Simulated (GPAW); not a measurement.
## Cost against accuracy in the optics of Be2C

Aim: to see which settings the spectrum of Be2C depends on, and what each costs. The cell comes from an older database entry, whose edges can differ from later determinations, mostly by under a per cent.

Main program and level: GPAW 26.7.0; DFT, PBE, plane-wave PAW (GPAW data sets), scalar-relativistic, RPA, optical limit.

Report form: the programs' logs are mostly left out.

The database entry behind the starting cell differs from later determinations by our own check (0.1 to 0.3 % short, probably kX units), so it need not match the best structure at ambient conditions.

## (1) Set-up

Symmetry: Fm-3m, No. 225, cubic system. Conventional cell: a = 4.330 Å, b = 4.330 Å, c = 4.330 Å, α = 90.00°, β = 90.00°, γ = 90.00°. C has 8 Be at 1.87 Å nearest. Be has 4 C at 1.87 Å nearest. Farther neighbours are not listed.

## (2) Ground state

First the ground state: is it a metal or has it a gap?

This step: DFT, PBE, plane-wave PAW (GPAW data sets), scalar-relativistic, ground state (GPAW 26.7.0).

The input, gs.py:

```python
from ase import Atoms
from ase.dft.bandgap import bandgap
from gpaw import GPAW, PW, FermiDirac

atoms = Atoms(['C', 'Be', 'Be'],
              cell=[[0.000000000000, 2.165000000000, 2.165000000000],
                    [2.165000000000, 0.000000000000, 2.165000000000],
                    [2.165000000000, 2.165000000000, 0.000000000000]],
              scaled_positions=[[0.000000000000, 0.000000000000, 0.000000000000],
                                [0.750000000000, 0.750000000000, 0.750000000000],
                                [0.250000000000, 0.250000000000, 0.250000000000]],
              pbc=[True, True, True])
atoms.calc = GPAW(mode=PW(400), xc='PBE', kpts={'size': (9, 9, 9), 'gamma': True},
                  occupations=FermiDirac(0.05), maxiter=150, txt='gs.txt')
print('energy (eV)', atoms.get_potential_energy())
print('Fermi level (eV)', atoms.calc.get_fermi_level())
print('valence electrons', atoms.calc.get_number_of_electrons())
print('gap (eV)', bandgap(atoms.calc, output=None)[0])
print('direct gap (eV)', bandgap(atoms.calc, direct=True, output=None)[0])
atoms.calc.write('gs.gpw')
```

Run with:

```bash
> OMP_NUM_THREADS=1 python gs.py
```

Run time: 5 s. Hardware: 1 thread of Intel Xeon Platinum 8375C at 2.90GHz (Ice Lake), shared host; peak memory 0.12 GiB.

Read-outs, printed or worked out from the files:

| Quantity | Value |
| --- | --- |
| energy | -17.15 eV |
| Fermi energy | 9.408 eV |
| gap on the k-mesh | 1.278 eV |
| direct gap on the mesh | 4.090 eV |
| electrons | 8 |

There is a gap, 1.28 eV on this mesh (points off the mesh can give less), so no carriers' term is needed.

## (3) Bands for the response

At the fixed density, many empty bands are solved on the mesh of the response, since the spectrum sums over them.

This step: DFT, PBE, plane-wave PAW (GPAW data sets), scalar-relativistic, bands at fixed density (GPAW 26.7.0).

The input, nscf.py:

```python
from ase.dft.bandgap import bandgap
from gpaw import GPAW, FermiDirac

calc = GPAW('gs.gpw').fixed_density(kpts={'size': (16, 16, 16), 'gamma': True}, nbands=23, convergence={'bands': 17},
                                    occupations=FermiDirac(0.001), txt='nscf.txt')
print('gap (eV)', bandgap(calc, output=None)[0])
print('direct gap (eV)', bandgap(calc, direct=True, output=None)[0])
print('top band over the Fermi level (eV)', min(calc.get_eigenvalues(kpt=k)[16] for k in range(len(calc.get_ibz_k_points()))) - calc.get_fermi_level())
calc.write('full.gpw', mode='all')
```

Run with:

```bash
> OMP_NUM_THREADS=1 python nscf.py
```

Elapsed: 18 s, on 1 thread; peak memory 0.16 GiB.

Numbers from this step:

- gap on the k-mesh: 1.135 eV

## (4) Dielectric function, RPA

Local fields let the induced charge screen the field inside the cell, which as a rule lowers ε, most along directions where the density is uneven.

This step: DFT, PBE, plane-wave PAW (GPAW data sets), scalar-relativistic, RPA, optical limit (GPAW 26.7.0).

The input, df.py:

```python
from gpaw.response.df import DielectricFunction

df = DielectricFunction('full.gpw', frequencies={'type': 'nonlinear', 'domega0': 0.03, 'omega2': 8},
                        ecut=50,
                        eta=0.15,
                        nbands=17,
                        txt='df.txt')
for direction in ['x']:
    df.get_dielectric_function(xc='RPA', direction=direction, filename=f'df_{direction}.csv')
```

Run with:

```bash
> OMP_NUM_THREADS=1 python df.py
```

Wall time 4.1 s (1 thread); peak memory 0.17 GiB.

This step gave:

- electronic dielectric constant ε∞, mean over x, y and z (by symmetry where fewer were run): 6.663
- main peak of Im epsilon, first axis: 7.374 eV

Values under the direct gap are tails of Lorentzian lines. The Im ε, E ∥ x by photon energy; read off at these points:

| photon energy (eV) | Im ε, E ∥ x |
| --- | --- |
| 0.00 | 0 |
| 0.50 | 0.0151 |
| 1.00 | 0.0313 |
| 1.50 | 0.0498 |
| 2.00 | 0.0726 |
| 2.50 | 0.103 |
| 3.00 | 0.149 |
| 3.50 | 0.237 |
| 4.00 | 0.609 |
| 4.50 | 1.88 |
| 5.00 | 2.89 |
| 5.50 | 3.16 |
| 6.00 | 5.10 |
| 6.50 | 8.23 |
| 7.00 | 16.3 |
| 7.38 | 21.4 |
| 7.50 | 20.6 |
| 8.00 | 17.3 |
| 8.50 | 9.42 |
| 9.00 | 9.24 |
| 9.50 | 7.60 |
| 10.00 | 5.78 |
| 10.50 | 4.83 |
| 11.00 | 4.69 |
| 11.50 | 3.61 |
| 12.00 | 3.53 |
| 12.50 | 2.54 |
| 13.00 | 1.84 |
| 13.50 | 2.07 |
| 14.00 | 1.89 |
| 14.50 | 1.19 |
| 15.00 | 1.07 |
| 15.50 | 1.30 |
| 16.00 | 0.932 |
| 16.50 | 0.726 |
| 17.00 | 0.635 |
| 17.50 | 0.754 |
| 18.00 | 0.541 |
| 18.50 | 0.450 |
| 19.00 | 0.473 |
| 19.50 | 0.369 |

The Im ε, E ∥ x has its highest peak at 7.38 eV. 

## (5) ALDA kernel

The adiabatic LDA kernel adds short-range exchange and correlation to the response; in crystals it binds no excitons.

This step: DFT, PBE, plane-wave PAW (GPAW data sets), scalar-relativistic, linear-response TDDFT with the ALDA kernel, optical limit (GPAW 26.7.0).

Changes to df.py since step 4:

```diff
@@ -8,2 +8,2 @@
 for direction in ['x']:
-    df.get_dielectric_function(xc='RPA', direction=direction, filename=f'df_{direction}.csv')
+    df.get_dielectric_function(xc='ALDA', direction=direction, filename=f'df_{direction}.csv')
```

Run with:

```bash
> OMP_NUM_THREADS=1 python df.py
```

The job ended after 4.4 s (1 thread; peak memory 0.22 GiB).

Numbers from this step:

- electronic dielectric constant ε∞, mean over x, y and z (by symmetry where fewer were run): 6.770
- main peak of Im epsilon, first axis: 7.368 eV

The runs together. Im ε against photon energy; read off at these points:

| photon energy (eV) | base run | ALDA kernel |
| --- | --- | --- |
| 0.00 | 0 | 0 |
| 0.50 | 0.0151 | 0.0155 |
| 1.00 | 0.0313 | 0.0322 |
| 1.50 | 0.0498 | 0.0512 |
| 2.00 | 0.0726 | 0.0748 |
| 2.50 | 0.103 | 0.106 |
| 3.00 | 0.149 | 0.154 |
| 3.50 | 0.237 | 0.244 |
| 4.00 | 0.609 | 0.629 |
| 4.50 | 1.88 | 1.94 |
| 5.00 | 2.89 | 2.99 |
| 5.50 | 3.16 | 3.26 |
| 6.00 | 5.10 | 5.30 |
| 6.50 | 8.23 | 8.70 |
| 7.00 | 16.3 | 17.3 |
| 7.38 | 21.4 | 22.3 |
| 7.50 | 20.6 | 21.3 |
| 8.00 | 17.3 | 17.2 |
| 8.50 | 9.42 | 9.41 |
| 9.00 | 9.24 | 9.24 |
| 9.50 | 7.60 | 7.50 |
| 10.00 | 5.78 | 5.70 |
| 10.50 | 4.83 | 4.79 |
| 11.00 | 4.69 | 4.64 |
| 11.50 | 3.61 | 3.56 |
| 12.00 | 3.53 | 3.48 |
| 12.50 | 2.54 | 2.51 |
| 13.00 | 1.84 | 1.81 |
| 13.50 | 2.07 | 2.05 |
| 14.00 | 1.89 | 1.85 |
| 14.50 | 1.19 | 1.17 |
| 15.00 | 1.07 | 1.05 |
| 15.50 | 1.30 | 1.28 |
| 16.00 | 0.932 | 0.905 |
| 16.50 | 0.726 | 0.710 |
| 17.00 | 0.635 | 0.629 |
| 17.50 | 0.754 | 0.733 |
| 18.00 | 0.541 | 0.528 |
| 18.50 | 0.450 | 0.444 |
| 19.00 | 0.473 | 0.461 |
| 19.50 | 0.369 | 0.364 |

ε∞ goes from 6.66 to 6.77 and the main peak stays at 7.37 eV, at about the same cost with the bands' step included (this step alone took 4.4 s, against 4.1 s).

## (6) Local-field cutoff, 20 eV

Local fields come from the short-wavelength part of the response; the cutoff sets how many plane waves describe it.

This step: DFT, PBE, plane-wave PAW (GPAW data sets), scalar-relativistic, RPA, optical limit (GPAW 26.7.0).

The input, df.py:

```python
from gpaw.response.df import DielectricFunction

df = DielectricFunction('full.gpw', frequencies={'type': 'nonlinear', 'domega0': 0.03, 'omega2': 8},
                        ecut=20,
                        eta=0.15,
                        nbands=17,
                        txt='df.txt')
for direction in ['x']:
    df.get_dielectric_function(xc='RPA', direction=direction, filename=f'df_{direction}.csv')
```

Run with:

```bash
> OMP_NUM_THREADS=1 python df.py
```

It took 5.1 s on 1 thread; peak memory 0.17 GiB.

Numbers from this step:

| Item | Value |
| --- | --- |
| electronic dielectric constant ε∞, mean over x, y and z (by symmetry where fewer were run) | 7.108 |
| main peak of Im epsilon, first axis | 7.338 eV |

The local-field cutoff is low, so local fields may not be converged.

The runs together. Im ε against photon energy; read off at these points:

| photon energy (eV) | base run | local-field cutoff, 20 eV |
| --- | --- | --- |
| 0.0 | 0 | 0 |
| 1.0 | 0.0313 | 0.0353 |
| 2.0 | 0.0726 | 0.0823 |
| 3.0 | 0.149 | 0.171 |
| 4.0 | 0.609 | 0.708 |
| 5.0 | 2.89 | 3.46 |
| 6.0 | 5.10 | 6.13 |
| 7.0 | 16.3 | 20.5 |
| 7.3 | 21.0 | 24.4 |
| 7.4 | 21.3 | 24.2 |
| 8.0 | 17.3 | 16.7 |
| 9.0 | 9.24 | 9.16 |
| 10.0 | 5.78 | 5.52 |
| 11.0 | 4.69 | 4.40 |
| 12.0 | 3.53 | 3.26 |
| 13.0 | 1.84 | 1.70 |
| 14.0 | 1.89 | 1.71 |
| 15.0 | 1.07 | 0.976 |
| 16.0 | 0.932 | 0.817 |
| 17.0 | 0.635 | 0.597 |
| 18.0 | 0.541 | 0.483 |
| 19.0 | 0.473 | 0.421 |

ε∞ goes from 6.66 to 7.11 and the main peak goes from 7.37 to 7.34 eV, at about the same cost with the bands' step included (this step alone took 5.1 s, against 4.1 s).

## (7) Tetrahedron sum

Tetrahedron integration interpolates energies linearly between mesh points.

Changes to df.py since step 6:

```diff
@@ -3,5 +3,6 @@
 df = DielectricFunction('full.gpw', frequencies={'type': 'nonlinear', 'domega0': 0.03, 'omega2': 8},
-                        ecut=20,
+                        ecut=50,
                         eta=0.15,
                         nbands=17,
+                        integrationmode='tetrahedron integration',
                         txt='df.txt')
```

Run with:

```bash
> OMP_NUM_THREADS=1 python df.py
```

The job ended after 6.6 s (1 thread; peak memory 0.19 GiB).

Read-outs, printed or worked out from the files:

| Item | Value |
| --- | --- |
| electronic dielectric constant ε∞, mean over x, y and z (by symmetry where fewer were run) | 6.612 |
| main peak of Im epsilon, first axis | 7.490 eV |

The tetrahedron sum gives smoother curves; where it departs from the point sum, at least one of the two isn't converged on this mesh.

The runs together. Table of Im ε by photon energy; read off at these points:

| photon energy (eV) | base run | tetrahedron sum |
| --- | --- | --- |
| 0.00 | 0 | 0 |
| 0.50 | 0.0151 | 0.0145 |
| 1.00 | 0.0313 | 0.0300 |
| 1.50 | 0.0498 | 0.0476 |
| 2.00 | 0.0726 | 0.0690 |
| 2.50 | 0.103 | 0.0972 |
| 3.00 | 0.149 | 0.138 |
| 3.50 | 0.237 | 0.209 |
| 4.00 | 0.609 | 0.403 |
| 4.50 | 1.88 | 1.43 |
| 5.00 | 2.89 | 2.50 |
| 5.50 | 3.16 | 3.19 |
| 6.00 | 5.10 | 4.66 |
| 6.50 | 8.23 | 8.18 |
| 7.00 | 16.3 | 14.9 |
| 7.38 | 21.4 | 21.7 |
| 7.50 | 20.6 | 22.4 |
| 8.00 | 17.3 | 15.6 |
| 8.50 | 9.42 | 11.2 |
| 9.00 | 9.24 | 9.19 |
| 9.50 | 7.60 | 7.54 |
| 10.00 | 5.78 | 6.16 |
| 10.50 | 4.83 | 5.29 |
| 11.00 | 4.69 | 4.63 |
| 11.50 | 3.61 | 3.93 |
| 12.00 | 3.53 | 3.23 |
| 12.50 | 2.54 | 2.66 |
| 13.00 | 1.84 | 2.26 |
| 13.50 | 2.07 | 1.90 |
| 14.00 | 1.89 | 1.62 |
| 14.50 | 1.19 | 1.42 |
| 15.00 | 1.07 | 1.27 |
| 15.50 | 1.30 | 1.12 |
| 16.00 | 0.932 | 0.925 |
| 16.50 | 0.726 | 0.809 |
| 17.00 | 0.635 | 0.709 |
| 17.50 | 0.754 | 0.655 |
| 18.00 | 0.541 | 0.561 |
| 18.50 | 0.450 | 0.525 |
| 19.00 | 0.473 | 0.432 |
| 19.50 | 0.369 | 0.380 |

ε∞ goes from 6.66 to 6.61 and the main peak goes from 7.37 to 7.49 eV, at about the same cost with the bands' step included (this step alone took 6.6 s, against 4.1 s).

## (8) Scissors of 1.5 eV

A scissors shift moves all empty bands up rigidly, as a cheap stand-in for the quasiparticle correction.

Changes to df.py since step 7:

```diff
@@ -6,3 +6,3 @@
                         nbands=17,
-                        integrationmode='tetrahedron integration',
+                        eshift=1.5,
                         txt='df.txt')
```

Run with:

```bash
> OMP_NUM_THREADS=1 python df.py
```

The job ended after 4.2 s (1 thread; peak memory 0.17 GiB).

Read-outs, printed or worked out from the files:

```
electronic dielectric constant ε∞, mean over x, y and z (by symmetry where fewer were run) : 5.777
main peak of Im epsilon, first axis                                                        : 8.876 eV
```

The runs together. Table of Im ε by photon energy; read off at these points:

| photon energy (eV) | base run | scissors of 1.5 eV |
| --- | --- | --- |
| 0.00 | 0 | 0 |
| 0.50 | 0.0151 | 0.00844 |
| 1.00 | 0.0313 | 0.0172 |
| 1.50 | 0.0498 | 0.0268 |
| 2.00 | 0.0726 | 0.0376 |
| 2.50 | 0.103 | 0.0504 |
| 3.00 | 0.149 | 0.0663 |
| 3.50 | 0.237 | 0.0869 |
| 4.00 | 0.609 | 0.116 |
| 4.50 | 1.88 | 0.161 |
| 5.00 | 2.89 | 0.247 |
| 5.50 | 3.16 | 0.619 |
| 6.00 | 5.10 | 1.90 |
| 6.50 | 8.23 | 2.91 |
| 7.00 | 16.3 | 3.17 |
| 7.38 | 21.4 | 4.14 |
| 7.50 | 20.6 | 5.12 |
| 8.00 | 17.3 | 8.28 |
| 8.50 | 9.42 | 16.3 |
| 8.89 | 8.62 | 21.4 |
| 9.00 | 9.24 | 20.6 |
| 9.50 | 7.60 | 17.4 |
| 10.00 | 5.78 | 9.45 |
| 10.50 | 4.83 | 9.29 |
| 11.00 | 4.69 | 7.64 |
| 11.50 | 3.61 | 5.82 |
| 12.00 | 3.53 | 4.86 |
| 12.50 | 2.54 | 4.72 |
| 13.00 | 1.84 | 3.64 |
| 13.50 | 2.07 | 3.55 |
| 14.00 | 1.89 | 2.55 |
| 14.50 | 1.19 | 1.85 |
| 15.00 | 1.07 | 2.08 |
| 15.50 | 1.30 | 1.90 |
| 16.00 | 0.932 | 1.22 |
| 16.50 | 0.726 | 1.08 |
| 17.00 | 0.635 | 1.32 |
| 17.50 | 0.754 | 0.944 |
| 18.00 | 0.541 | 0.734 |
| 18.50 | 0.450 | 0.639 |
| 19.00 | 0.473 | 0.760 |
| 19.50 | 0.369 | 0.546 |

ε∞ goes from 6.66 to 5.78 and the main peak goes from 7.37 to 8.88 eV, at about the same cost with the bands' step included (this step alone took 4.2 s, against 4.1 s).

## (9) Cost and result

Times include the step that made the bands; memory is that of the last step alone.

Times are for 1 thread of Intel Xeon Platinum 8375C at 2.90GHz (Ice Lake), shared host. Results by setting:

| no. | run | electronic dielectric constant ε∞, mean over x, y and z (by symmetry where fewer were run) | main peak of Im epsilon, first axis (eV) | time | memory (GiB) |
| --- | --- | --- | --- | --- | --- |
| 1 | dielectric function, RPA | 6.663 | 7.374 | 22 s | 0.17 |
| 2 | ALDA kernel | 6.770 | 7.368 | 23 s | 0.22 |
| 3 | local-field cutoff, 20 eV | 7.108 | 7.338 | 23 s | 0.17 |
| 4 | tetrahedron sum | 6.612 | 7.490 | 25 s | 0.19 |
| 5 | scissors of 1.5 eV | 5.777 | 8.876 | 23 s | 0.17 |

## (10) Summary of results

```
electronic dielectric constant ε∞, mean over x, y and z (by symmetry where fewer were run) (RPA) : 6.66
main peak of Im epsilon, first axis                                                              : 7.37 eV
```

ε∞ moves most in “scissors of 1.5 eV” (-13 %), “local-field cutoff, 20 eV” (+7 %) and “ALDA kernel” (+2 %). It changes by under 1 % in “tetrahedron sum”. On the mesh the gap is 1.13 eV and the least direct gap 4.09 eV, so on this mesh the band edges lie at different points. Across the runs of step 9 the electronic dielectric constant ε∞, mean over x, y and z (by symmetry where fewer were run) runs from 5.78 (scissors of 1.5 eV) to 7.11 (local-field cutoff, 20 eV). In the base spectrum excitons and phonon-assisted transitions are missing; PBE gaps are as a rule too small, which pulls the onset down and ε∞ up. The sum runs over mesh points, so small or evenly spaced maxima can still be ripples of the mesh.

[Machine, clock and banner lines and Python warnings are left out of the logs.]

[Logs are printed without paths, hosts, clocks, repeated set-up lines and the standing remarks that a program may print on its own settings, such as how far it seeks lower states.]

[Hosts, paths, dates, database ids (printed as entryN), source tags and the programs' standing remarks are cut or masked in the printed files.]
